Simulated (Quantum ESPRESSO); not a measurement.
# Ruthenium (P6_3/mmc): phonons by level of theory, part 3 of 3

Wanted: the same phonon run on Ruthenium (P6_3/mmc) at several levels.

Quantum ESPRESSO 7.5; DFT LDA, scalar-relativistic, plane waves, PseudoDojo norm-conserving pseudopotentials.

So far, frequency from linear response (cm⁻¹): step 11 (check by a frozen phonon, PBE, PseudoDojo NC) 251.

### 12. A frozen mode, PBE, PseudoDojo NC

Level of this step: DFT PBE, scalar-relativistic, plane waves, PseudoDojo norm-conserving pseudopotentials (Quantum ESPRESSO).

The atoms are moved along one mode, by 0.015 Å at most in any Cartesian component, and the restoring forces give its frequency without the response code: a check of the response kernel of this functional.

Contents of frozen.in:

```
 &control
    calculation='scf',
    prefix='x',
    outdir='./tmp',
    pseudo_dir='./pseudo',
    tprnfor=.true.,
 /
 &system
    ibrav=4,
    celldm(1)=5.142338,
    celldm(3)=1.58003393,
    nat=2,
    ntyp=1,
    ecutwfc=84.0,
    occupations='smearing',
    smearing='mv',
    degauss=0.02,
 /
 &electrons
    conv_thr=1.0d-11,
    mixing_beta=0.7,
    electron_maxstep=100,
 /
ATOMIC_SPECIES
 Ru    101.0700  Ru.upf
ATOMIC_POSITIONS crystal
 Ru     0.334636415   0.673031674   0.250000000
 Ru     0.665363585   0.326968326   0.750000000
K_POINTS automatic
 16 16 10 0 0 0
```

Launch:

```console
OMP_NUM_THREADS=1 mpirun -n 4 pw.x -nk 4 -in frozen.in > frozen.out
```

Log:

```text
[banners, grids, parts of the stress and lines that vanish by symmetry left out]
[banner, memory and clock lines left out]
Program PWSCF v.7.5

[...]
kinetic-energy cutoff     =      84.0000  Ry
     charge density cutoff     =     336.0000  Ry
     scf convergence threshold =      1.0E-11
[...]
Exchange-correlation= PBE
                           (   1   4   3   4   0   0   0)
[...]
4 Sym. Ops., with inversion, found ( 2 have fractional translation)
[...]
number of k points=   780  Marzari-Vanderbilt smearing, width (Ry)=  0.0200
[...]
End of self-consistent calculation
[...]
the Fermi energy is    23.2802 ev
!    total energy              =    -404.32418659 Ry
[...]
convergence has been achieved in   9 iterations
[...]
atom    1 type  1   force =     0.00293626   -0.00833283    0.00000000
     atom    2 type  1   force =    -0.00293626    0.00833283    0.00000000
     Total force =     0.012495     Total SCF correction =     0.000000

     XML data file, charge density, pseudopotentials, collected wavefunctions
```

Elapsed: 2 min, on 4 MPI ranks of Arm Neoverse V1, shared host; 8.1 min of CPU time.

This step gave:

```yaml
frequency_from_the_forces: 196.4 cm⁻¹
frequency_from_linear_response: 197.3 cm⁻¹
```

The forces give 196.4 cm⁻¹ against 197.3 cm⁻¹ from linear response after the sum rule.

### 13. Relaxing the cell and atoms, PBEsol, PseudoDojo NC

The potential files change with the level, under the same file names as before.

This step: DFT PBEsol, scalar-relativistic, plane waves, PseudoDojo norm-conserving pseudopotentials (Quantum ESPRESSO 7.5).

Contents of relax.in:

```
 &control
    calculation='vc-relax',
    prefix='x',
    outdir='./tmp',
    pseudo_dir='./pseudo',
    tprnfor=.true.,
    tstress=.true.,
    forc_conv_thr=2.0d-05,
    etot_conv_thr=1.0d-07,
    nstep=40,
 /
 &system
    ibrav=4,
    celldm(1)=5.05764588,
    celldm(3)=1.57990197,
    nat=2,
    ntyp=1,
    ecutwfc=101,
    occupations='smearing',
    smearing='mv',
    degauss=0.02,
 /
 &electrons
    conv_thr=1.0d-11,
    mixing_beta=0.7,
    electron_maxstep=100,
 /
 &ions
 /
 &cell
    press_conv_thr=0.2,
 /
ATOMIC_SPECIES
 Ru    101.0700  Ru.upf
ATOMIC_POSITIONS crystal
 Ru     0.333333333   0.666666667   0.250000000
 Ru     0.666666667   0.333333333   0.750000000
K_POINTS automatic
 15 15 10 0 0 0
```

Launch:

```console
OMP_NUM_THREADS=1 mpirun -n 4 pw.x -nk 4 -in relax.in > relax.out
```

Log:

```text
[banners, grids, parts of the stress and lines that vanish by symmetry left out]
[banner, memory and clock lines left out]
Program PWSCF v.7.5

[...]
kinetic-energy cutoff     =     101.0000  Ry
     charge density cutoff     =     404.0000  Ry
     scf convergence threshold =      1.0E-11
[...]
energy convergence thresh.=      1.0E-07
     force convergence thresh. =      2.0E-05
     press convergence thresh. =      2.0E-01
     Exchange-correlation= PBESOL
                           (   1   4  10   8   0   0   0)
[...]
24 Sym. Ops., with inversion, found (12 have fractional translation)
[...]
number of k points=   162  Marzari-Vanderbilt smearing, width (Ry)=  0.0200
[...]
End of self-consistent calculation
[...]
the Fermi energy is    24.5738 ev
!    total energy              =    -404.09491029 Ry
[...]
scf convergence threshold =      1.0E-13
[...]
press convergence thresh. =      2.0E-01
     Exchange-correlation= PBESOL
                           (   1   4  10   8   0   0   0)
[...]
24 Sym. Ops., with inversion, found (12 have fractional translation)
[...]
number of k points=   162  Marzari-Vanderbilt smearing, width (Ry)=  0.0200
[...]
c_bands:  1 eigenvalues not converged
[...]
End of self-consistent calculation
[...]
the Fermi energy is    24.0632 ev
!    total energy              =    -404.09555869 Ry
[...]
convergence has been achieved in  10 iterations
[...]
atom    1 type  1   force =     0.00000000   -0.00000000    0.00000000
     atom    2 type  1   force =    -0.00000000    0.00000000   -0.00000000
     Total force =     0.000000     Total SCF correction =     0.000000
[...]
total   stress  (Ry/bohr**3)                   (kbar)     P=       -0.03
[...]
XML data file, charge density, pseudopotentials, collected wavefunctions
```

Wall time 3.6 min (4 MPI ranks); 14 min of CPU time.

Step by step:

```
step  energy less that of the first step (eV)  largest force (eV/Å)  pressure (GPa)  volume (Å³)
   1                                   0.0000                0.0000            6.23        26.23
   2                                  -0.0028                0.0000           -4.85        27.07
   3                                  -0.0087                0.0000           -0.16        26.70
   4                                  -0.0087                0.0000            0.00        26.68
   5                                  -0.0087                0.0000            0.00        26.68
   6                                  -0.0088                0.0000            0.00        26.68
```

```
conventional cell, symmetrised  before  after  change
                         a (Å)   2.676  2.691  +0.5 %
                         b (Å)   2.676  2.691  +0.5 %
                         c (Å)   4.228  4.255  +0.6 %
              volume (Å³/atom)   13.12  13.34  +1.7 %
```

The relaxed structure:

```
CELL_PARAMETERS angstrom
2.69093 0.00000 0.00000
-1.34547 2.33042 0.00000
0.00000 0.00000 4.25527
ATOMIC_POSITIONS crystal
Ru 0.33333 0.66667 0.25000
Ru 0.66667 0.33333 0.75000
```

Numbers from this step:

```
volume per atom : 13.34 Å³
pressure        : -0.003000 GPa
```

The volume changes by +1.7 % from the cell with which this run began.

### 14. Ground state, PBEsol, PseudoDojo NC

Contents of scf.in:

```
 &control
    calculation='scf',
    prefix='x',
    outdir='./tmp',
    pseudo_dir='./pseudo',
    tprnfor=.true.,
    tstress=.true.,
 /
 &system
    ibrav=4,
    celldm(1)=5.08512857,
    celldm(3)=1.58133711,
    nat=2,
    ntyp=1,
    ecutwfc=84.0,
    occupations='smearing',
    smearing='mv',
    degauss=0.02,
 /
 &electrons
    conv_thr=1.0d-12,
    mixing_beta=0.7,
    electron_maxstep=100,
 /
ATOMIC_SPECIES
 Ru    101.0700  Ru.upf
ATOMIC_POSITIONS crystal
 Ru     0.333333333   0.666666667   0.250000000
 Ru     0.666666667   0.333333333   0.750000000
K_POINTS automatic
 16 16 10 0 0 0
```

Launch:

```console
OMP_NUM_THREADS=1 mpirun -n 4 pw.x -nk 4 -in scf.in > scf.out
```

Log:

```text
[banners, grids, parts of the stress and lines that vanish by symmetry left out]
[banner, memory and clock lines left out]
Program PWSCF v.7.5

[...]
kinetic-energy cutoff     =      84.0000  Ry
     charge density cutoff     =     336.0000  Ry
     scf convergence threshold =      1.0E-12
[...]
Exchange-correlation= PBESOL
                           (   1   4  10   8   0   0   0)
[...]
24 Sym. Ops., with inversion, found (12 have fractional translation)
[...]
number of k points=   180  Marzari-Vanderbilt smearing, width (Ry)=  0.0200
[...]
End of self-consistent calculation
[...]
the Fermi energy is    24.0868 ev
!    total energy              =    -404.09540529 Ry
[...]
convergence has been achieved in   9 iterations
[...]
atom    1 type  1   force =     0.00000000    0.00000000    0.00000000
     atom    2 type  1   force =     0.00000000    0.00000000    0.00000000
     Total force =     0.000000     Total SCF correction =     0.000000
[...]
total   stress  (Ry/bohr**3)                   (kbar)     P=       -0.67
[...]
XML data file, charge density, pseudopotentials, collected wavefunctions
```

It took 30 s on 4 MPI ranks; 2 min of CPU time.

Numbers from this step:

| Property | Result |
| --- | --- |
| pressure | -0.06667 GPa |

### 15. Zone-centre response, PBEsol, PseudoDojo NC

It starts from a fresh copy of the ground state of step 14.

Contents of ph.in:

```
phonons
 &inputph
    prefix='x',
    outdir='./tmp',
    fildyn='g.dyn',
    tr2_ph=1.0d-18,
    alpha_mix(1)=0.4,
    nmix_ph=8,
 /
0.000000000000 0.000000000000 0.000000000000
```

Launch:

```console
OMP_NUM_THREADS=1 mpirun -n 4 ph.x -nk 4 -in ph.in > ph.out
```

Log:

```text
[banners, grids, parts of the stress and lines that vanish by symmetry left out]
[banner, memory and clock lines left out]
Program PHONON v.7.5

[...]
Exchange-correlation= PBESOL
                           (   1   4  10   8   0   0   0)
[...]
kinetic-energy cut-off    =      84.0000  Ry
     charge density cut-off    =     336.0000  Ry
     convergence threshold     =      1.0E-18
[...]
Exchange-correlation= PBESOL
                           (   1   4  10   8   0   0   0)
[...]
q = (   0.0000000   0.0000000   0.0000000 )
     25 Sym.Ops. (with q -> -q+G )
     G cutoff =  220.0814  (  18713 G-vectors)     FFT grid: ( 30, 30, 48)
     number of k points=   180  Marzari-Vanderbilt smearing, width (Ry)=  0.0200
[...]
Mode symmetry, D_6h(6/mmm) point group:
[...]
Representation #   1 mode #   1
[...]
End of self-consistent calculation
     Convergence has been achieved
     Representation #   2 modes #   2   3
[...]
End of self-consistent calculation
     Convergence has been achieved
     Representation #   3 mode #   4
[...]
End of self-consistent calculation
     Convergence has been achieved
     Representation #   4 modes #   5   6
[...]
End of self-consistent calculation
     Convergence has been achieved
[...]
q = (    0.000000000   0.000000000   0.000000000 )
[...]
freq (    1) =      -0.554635 [THz] =     -18.500623 [cm-1]
     freq (    2) =      -0.554034 [THz] =     -18.480587 [cm-1]
     freq (    3) =      -0.554034 [THz] =     -18.480587 [cm-1]
     freq (    4) =       6.174241 [THz] =     205.950521 [cm-1]
     freq (    5) =       6.174241 [THz] =     205.950521 [cm-1]
     freq (    6) =       7.923924 [THz] =     264.313639 [cm-1]
[...]
Mode symmetry, D_6h(6/mmm) point group:
     freq (   1-   1) =        -18.5  [cm-1]   --> A_2u            I
     freq (   2-   3) =        -18.5  [cm-1]   --> E_1u            I
     freq (   4-   5) =        206.0  [cm-1]   --> E_2g            R
     freq (   6-   6) =        264.3  [cm-1]   --> B_1g
```

It took 8.8 min on 4 MPI ranks; 35 min of CPU time.

Read from the output:

```yaml
largest_acoustic_frequency_at_the_zone_centre_before_the_sum_rule: -18.5 cm⁻¹
highest_optical_zone_centre_mode_no_lo_to_term: 264.3 cm⁻¹
lowest_optical_zone_centre_mode: 205.9 cm⁻¹
```

The acoustic modes at Γ come out as far as 18.5 cm⁻¹ from zero, where they should vanish, a sizeable error of basis and grid or of the response kernel of this functional.

### 16. Zone-centre analysis, PBEsol, PseudoDojo NC

Contents of dynmat.in:

```
 &input
    fildyn='g.dyn',
    asr='crystal',
    fileig='dynmat.eig',
 /
```

Launch:

```console
dynmat.x -in dynmat.in > dynmat.out
```

Log:

```text
[banner, memory and clock lines left out]
Program DYNMAT v.7.5

     Reading Dynamical Matrix from file g.dyn
     ...Force constants read
     ...epsilon and Z* not read (not found on file)
     Acoustic Sum Rule: || Z*(ASR) - Z*(orig)|| =    0.000000E+00
     Acoustic Sum Rule: ||dyn(ASR) - dyn(orig)||=    4.528455E-03
     A direction for q was not specified:TO-LO splitting will be absent

     Polarizability (A^3 units)
     multiply by 1.000000 for Clausius-Mossotti correction
         0.000000    0.000000    0.000000
         0.000000    0.000000    0.000000
         0.000000    0.000000    0.000000

     IR activities are in (D/A)^2/amu units

# mode   [cm-1]    [THz]      IR
    1      0.00    0.0000    0.0000
    2      0.00    0.0000    0.0000
    3      0.00    0.0000    0.0000
    4    205.95    6.1742    0.0000
    5    205.95    6.1742    0.0000
    6    264.31    7.9239    0.0000
```

Elapsed: 0.44 s, on 1 thread.

Unit eigenvectors of the mass-weighted matrix after the sum rule; no LO-TO term. Modes at Γ:

```
mode  frequency (cm⁻¹)  symmetry
   1               0.0  acoustic
   2               0.0  acoustic
   3               0.0  acoustic
   4             206.0       E2g
   5             206.0       E2g
   6             264.3       B1g
```

With PBEsol and PseudoDojo NC the highest optical mode lies at 264 cm⁻¹, -3.0 % from the first level, in a cell 1.7 % larger.

### 17. Check by a frozen phonon, PBEsol, PseudoDojo NC

The atoms are moved along one mode, by 0.015 Å at most in any Cartesian component, and the restoring forces give its frequency without the response code: a check of the response kernel of this functional.

frozen.in: that of step 12 with these lines changed.

```diff
@@ -9,4 +9,4 @@
     ibrav=4,
-    celldm(1)=5.142338,
-    celldm(3)=1.58003393,
+    celldm(1)=5.08512857,
+    celldm(3)=1.58133711,
     nat=2,
@@ -26,4 +26,4 @@
 ATOMIC_POSITIONS crystal
- Ru     0.334636415   0.673031674   0.250000000
- Ru     0.665363585   0.326968326   0.750000000
+ Ru     0.333333333   0.666666667   0.253525037
+ Ru     0.666666667   0.333333333   0.746474963
 K_POINTS automatic
```

Launch:

```console
OMP_NUM_THREADS=1 mpirun -n 4 pw.x -nk 4 -in frozen.in > frozen.out
```

Log:

```text
[banners, grids, parts of the stress and lines that vanish by symmetry left out]
[banner, memory and clock lines left out]
Program PWSCF v.7.5

[...]
kinetic-energy cutoff     =      84.0000  Ry
     charge density cutoff     =     336.0000  Ry
     scf convergence threshold =      1.0E-11
[...]
Exchange-correlation= PBESOL
                           (   1   4  10   8   0   0   0)
[...]
12 Sym. Ops., with inversion, found
[...]
number of k points=   264  Marzari-Vanderbilt smearing, width (Ry)=  0.0200
[...]
End of self-consistent calculation
[...]
the Fermi energy is    24.0869 ev
!    total energy              =    -404.09497320 Ry
[...]
convergence has been achieved in  10 iterations
[...]
atom    1 type  1   force =     0.00000000    0.00000000   -0.01526333
     atom    2 type  1   force =     0.00000000    0.00000000    0.01526333
     Total force =     0.021586     Total SCF correction =     0.000005

     XML data file, charge density, pseudopotentials, collected wavefunctions
```

The job ended after 43 s (4 MPI ranks; 2.8 min of CPU time).

This step gave:

- frequency from the forces: 265.3 cm⁻¹
- frequency from linear response: 264.3 cm⁻¹

The forces give 265.3 cm⁻¹ against 264.3 cm⁻¹ from linear response after the sum rule.

### 18. A frozen mode, PBEsol, PseudoDojo NC

The atoms are moved along one mode, by 0.015 Å at most in any Cartesian component, and the restoring forces give its frequency without the response code: a check of the response kernel of this functional.

frozen.in: that of step 17 with these lines changed.

```diff
@@ -26,4 +26,4 @@
 ATOMIC_POSITIONS crystal
- Ru     0.333333333   0.666666667   0.253525037
- Ru     0.666666667   0.333333333   0.746474963
+ Ru     0.336551641   0.673103282   0.250000000
+ Ru     0.663448359   0.326896718   0.750000000
 K_POINTS automatic
```

Log:

```text
[banners, grids, parts of the stress and lines that vanish by symmetry left out]
[banner, memory and clock lines left out]
Program PWSCF v.7.5

[...]
kinetic-energy cutoff     =      84.0000  Ry
     charge density cutoff     =     336.0000  Ry
     scf convergence threshold =      1.0E-11
[...]
Exchange-correlation= PBESOL
                           (   1   4  10   8   0   0   0)
[...]
8 Sym. Ops., with inversion, found ( 4 have fractional translation)
[...]
number of k points=   438  Marzari-Vanderbilt smearing, width (Ry)=  0.0200
[...]
End of self-consistent calculation
[...]
the Fermi energy is    24.0868 ev
!    total energy              =    -404.09514478 Ry
[...]
convergence has been achieved in   9 iterations
[...]
atom    1 type  1   force =     0.00000000   -0.00914437    0.00000000
     atom    2 type  1   force =     0.00000000    0.00914437    0.00000000
     Total force =     0.012932     Total SCF correction =     0.000000

     XML data file, charge density, pseudopotentials, collected wavefunctions
```

Run time: 68 s. Hardware: 4 MPI ranks; 4.5 min of CPU time.

Read from the output:

| Property | Result |
| --- | --- |
| frequency from the forces | 205.4 cm⁻¹ |
| frequency from linear response | 206 cm⁻¹ |

The forces give 205.4 cm⁻¹ against 206.0 cm⁻¹ from linear response after the sum rule.

### 19. All levels side by side

Crystal sum rule. Levels:

```
functional                  potentials  ecutwfc (Ry)    k mesh  volume (Å³/atom)  pressure (GPa)  gap (eV)  optical mode 1 (cm⁻¹)  optical mode 2 (cm⁻¹)  optical mode 3 (cm⁻¹)  mean ε∞  CPU time (s)
       LDA  PseudoDojo norm-conserving            88   16x16x8             13.12           -0.01         0                  207.4                  207.4                  272.6        –          1807
       PBE  PseudoDojo norm-conserving            84  16x16x10             13.79           -0.06         0                  197.3                  197.3                  250.8        –          2307
    PBEsol  PseudoDojo norm-conserving            84  16x16x10             13.34           -0.07         0                  205.9                  205.9                  264.3        –          2224
```

### 20. Results

```
space group after relaxation                                                        : P6_3/mmc
volume per atom                                                                     : 13.1 Å³
highest optical zone-centre mode (no LO-TO term)                                    : 272.6 cm⁻¹
lowest optical zone-centre mode                                                     : 207.4 cm⁻¹
imaginary optical modes at the zone centre, first level (no q mesh in this session) : none
highest listed optical mode, LDA with PseudoDojo NC                                 : 272.6 cm⁻¹
highest listed optical mode, PBE with PseudoDojo NC                                 : 250.8 cm⁻¹
highest listed optical mode, PBEsol with PseudoDojo NC                              : 264.3 cm⁻¹
```

**Reading.** Counted from their means, the levels span 5.0 % in volume and 8.3 % in the highest listed mode. The k meshes differ between levels, which adds to the spread. Levels with a larger cell give a softer mode. At the LDA level the optical modes of Ruthenium (P6_3/mmc) at the zone centre run from 207 to 273 cm⁻¹. These are harmonic frequencies at zero temperature: anharmonic shifts and linewidths and thermal expansion are left out. In a metal the frequencies hang on the k mesh and the smearing, most of all near Kohn anomalies.

[Host names and launcher messages were left out of these logs when they were recorded.]

[Logs are printed without paths, hosts, clocks, repeated set-up lines and the standing remarks that a program may print on its own settings, such as how far it seeks lower states.]

[Hosts, paths, dates, database ids (printed as entryN), source tags and the programs' standing remarks are cut or masked in the printed files.]
